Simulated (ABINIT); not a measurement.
# GaN (P6_3mc): G0W0 with and without spin-orbit coupling, part 2 of 2

Aim: spinor G0W0 for GaN (P6_3mc) beside the scalar-relativistic result.

ABINIT 10.8.3; PBE and many-body steps on it, plane waves. Known limits of the many-body steps: not at the basis limit; screening head approximate; no spin-orbit coupling in some runs; coarse k mesh.

So far. Step 4 (Scalar-relativistic): The gap on the mesh goes from 1.92 eV to 2.50 eV, a correction of +0.58 eV. Step 5 (Empty states on the mesh, 3×3×2 mesh, 146 bands): On this mesh the gap is 1.916 eV.

The database entry behind the starting cell has ideal inner coordinates that were not refined, so it need not match the best structure at ambient conditions.

### 7. With spin-orbit coupling

This step: G0W0 on PBE with spin-orbit coupling, plane waves, norm-conserving pseudopotentials.

run.abi reads:

```
acell 3*1.0 Angstrom
rprim 
  3.190000000016 -0.000000000004 0.000000000000
  -1.595000000005 2.762621038088 0.000000000000
  0.000000000000 0.000000000000 5.189000000000
ntypat 2
znucl 31 7
natom 4
typat 1 1 2 2
xred 
  0.666666666667 0.333333333333 0.000000000000
  0.333333333333 0.666666666667 0.500000000000
  0.666666666667 0.333333333333 0.375000000000
  0.333333333333 0.666666666667 0.875000000000
pp_dirpath "pseudos"
pseudos "Ga.upf, N.upf"
ecut 45
nspinor 2
ngkpt 3 3 2
nshiftk 1
shiftk 0 0 0
kptopt 1
chksymbreak 0
istwfk *1
occopt 1
irdwfk 1
optdriver 4
nband 134
gwcalctyp 0
ecutsigx 45
symsigma 0
nkptgw 1
kptgw 
  0.0000000000 0.0000000000 0.0000000000
bdgw 
  49 56
ecuteps 4.4
irdscr 1
ppmodel 1
indata_prefix "in"
outdata_prefix "out"
tmpdata_prefix "tmp"
```

Started as:

```bash
> OMP_NUM_THREADS=1 mpirun -n 8 abinit run.abi > log
```

Numbers of over 12 decimals in the logs are rounded to 6 here.

What it wrote:

```text
.Version 10.8.3 of ABINIT. v10.8.2 released Aug 2026.

 Symmetries : space group P6_3 m c (#186); Bravais hP (primitive hexag.)
[... echo of the input left out ...]
== DATASET  1 ==================================================================
-   mpi_nproc: 8, omp_nthreads: 1 (-1 if OMP is not activated)

--- !DatasetInfo
iteration_state: {dtset: 1, }
dimensions: {natom: 4, nkpt: 6, mband: 134, nsppol: 1, nspinor: 2, nspden: 1, mpw: 4506, }
cutoff_energies: {ecut:  45.0, pawecutdg:  -1.0, }
electrons: {nelect:   5.20000000E+01, charge:   0.00000000E+00, occopt:   1.00000000E+00, tsmear:   1.00000000E-02, }

 SIGMA: Calculation of the GW corrections

 Based on a program developped by R.W. Godby, V. Olevano, G. Onida, and L. Reining.
 Incorporated in ABINIT by V. Olevano, G.-M. Rignanese, and M. Torrent.
.Using double precision arithmetic ; gwpc =  8

[... cell and pseudopotentials left out ...]
--------------------------------------------------------------------------------

 ==== K-mesh for the wavefunctions ====
 Number of points in the irreducible wedge :     6
[... list of points left out ...]
 Together with 12 symmetry operations and time-reversal symmetry
 yields    18 points in the full Brillouin Zone.

 ==== Q-mesh for screening function ====
 Number of points in the irreducible wedge :     6
[... list of points left out ...]
 Together with 12 symmetry operations and time-reversal symmetry
 yields    18 points in the full Brillouin Zone.

 vcoul_init : cutoff-mode = AUXILIARY_FUNCTION
 q-points for optical limit:   1
     1)      0.000010    0.000020    0.000030
 setmesh: FFT mesh size selected  =    32x   32x   60
          total number of points  =        61440

 Number of electrons calculated from density =   52.0000; Expected =   52.0000
[...]
number of symmetry operations                      12
 number of k-points in BZ                           18
 number of q-points in BZ                           18
 number of frequencies for dSigma/dE                 9
 frequency step for dSigma/dE [eV]                0.25
 number of omega for Sigma on real axis              0
 max omega for Sigma on real axis  [eV]           0.00
 zcut for avoiding poles [eV]                     0.10

 EPSILON^-1 parameters (SCR file):
 dimension of the eps^-1 matrix on file            135
 dimension of the eps^-1 matrix used               135
 number of plane-waves for wavefunctions          4427
 number of bands                                   134
 number of q-points in IBZ                           6
 number of frequencies                               2
 number of real frequencies                          1
 number of imag frequencies                          1

 matrix elements of self-energy operator (all in [eV])

 Perturbative Calculation

--- !SelfEnergy_ee
iteration_state: {dtset: 1, }
kpoint     : [   0.000,    0.000,    0.000, ]
spin       : 1
KS_gap     :    1.916
QP_gap     :    2.491
Delta_QP_KS:    0.575
data: !SigmaeeData |
     Band     E0 <VxcDFT>   SigX SigC(E0)      Z dSigC/dE  Sig(E)    E-E0       E
       49   6.902 -19.117 -22.627   3.890   0.799  -0.252 -18.814   0.303   7.205
       50   6.902 -19.117 -22.627   3.890   0.799  -0.252 -18.813   0.303   7.206
       51   6.908 -19.080 -22.573   3.878   0.799  -0.252 -18.772   0.307   7.215
[...]
55  11.175 -13.938  -8.620  -4.042   0.833  -0.200 -12.875   1.063  12.238
       56  11.175 -13.938  -8.620  -4.042   0.833  -0.200 -12.875   1.063  12.238

== END DATASET(S) ==============================================================
================================================================================

 -outvars: echo values of variables after computation  --------
           etotal      0.0000000000E+00
            nband         134
             nkpt           6
          spgroup         186
 [... the other variables as echoed above ...]

 Calculation completed.
```

The job ended after 30 s (8 MPI ranks of AMD EPYC (Zen 3), shared host; peak memory 1.8 GiB).

Numbers from this step:

```
G0W0 gap on the points computed              : 2.49 eV
starting gap on the mesh                     : 1.916 eV
k of the valence top                         : 0, 0, 0
k of the conduction bottom                   : 0, 0, 0
Z at the valence top                         : 0.799
Z at the conduction bottom                   : 0.824
least direct G0W0 gap on the computed points : 2.49 eV
```

Against G0W0 in ABINIT (3×3×2 mesh, 67 bands, screening to 119.7 eV, Godby-Needs plasmon pole), the gap moves by −0.006 eV.

### 8. The runs together

Times are wall times on 8 MPI ranks of AMD EPYC (Zen 3), shared host, good to a factor of about two. A run's time includes the screening step that it read.

| run | mesh | bands | screening cutoff (eV) | DFT gap (eV) | gap on the mesh (eV) | direct (eV) | ε∞ used | time |
| --- | --- | --- | --- | --- | --- | --- | --- | --- |
| scalar-relativistic | 3×3×2 | 67 | 119.7 | 1.919 | 2.496 | 2.496 | 16.16 | 29 s |
| with spin-orbit coupling | 3×3×2 | 134 | 119.7 | 1.916 | 2.490 | 2.490 | 16.16 | 1.8 min |

### 9. Outcome

```
scalar-relativistic      : 2.496 eV
with spin-orbit coupling : 2.490 eV
known limits             : not at the basis limit; screening head approximate; no spin-orbit coupling in some runs; coarse k mesh
```

In words: With spin-orbit coupling: −0.006 eV against scalar-relativistic. Bands and cutoff are finite, so the gap is not at the basis limit. The miss can reach some tenths of an eV and take either sign; the mesh is an error of its own. In the G0W0 runs levels were corrected at 1 k point alone, so a gap called «on the mesh» is the least over those, and an edge elsewhere would be missed. The 3×3×2 mesh is coarse for this cell, which bears on the long-range parts of exchange and screening. The long-wavelength limit of the screening leaves out the non-local commutator, which shifts ε∞.

[Paths, hosts, dates, memory and timing lines, banners, echoed tables and standing remarks are left out of the program output.]

[Logs are printed without paths, hosts, clocks, repeated set-up lines and the standing remarks that a program may print on its own settings, such as how far it seeks lower states.]

[Runs of the session that timed out or met a known fault of the program may be left out.]

[Hosts, paths, dates, database ids (printed as entryN), source tags and the programs' standing remarks are cut or masked in the printed files.]

[G0W0 gaps are taken among the corrected bands and points alone; a level outside them can change the order at an edge.]

[Where the unnamed code stands beside ABINIT at settings called matched, ABINIT's density can come from a denser mesh and the files from another edition; pairs whose starting gaps differed by over 0.03 eV were left out, so agreement reads better than it is.]
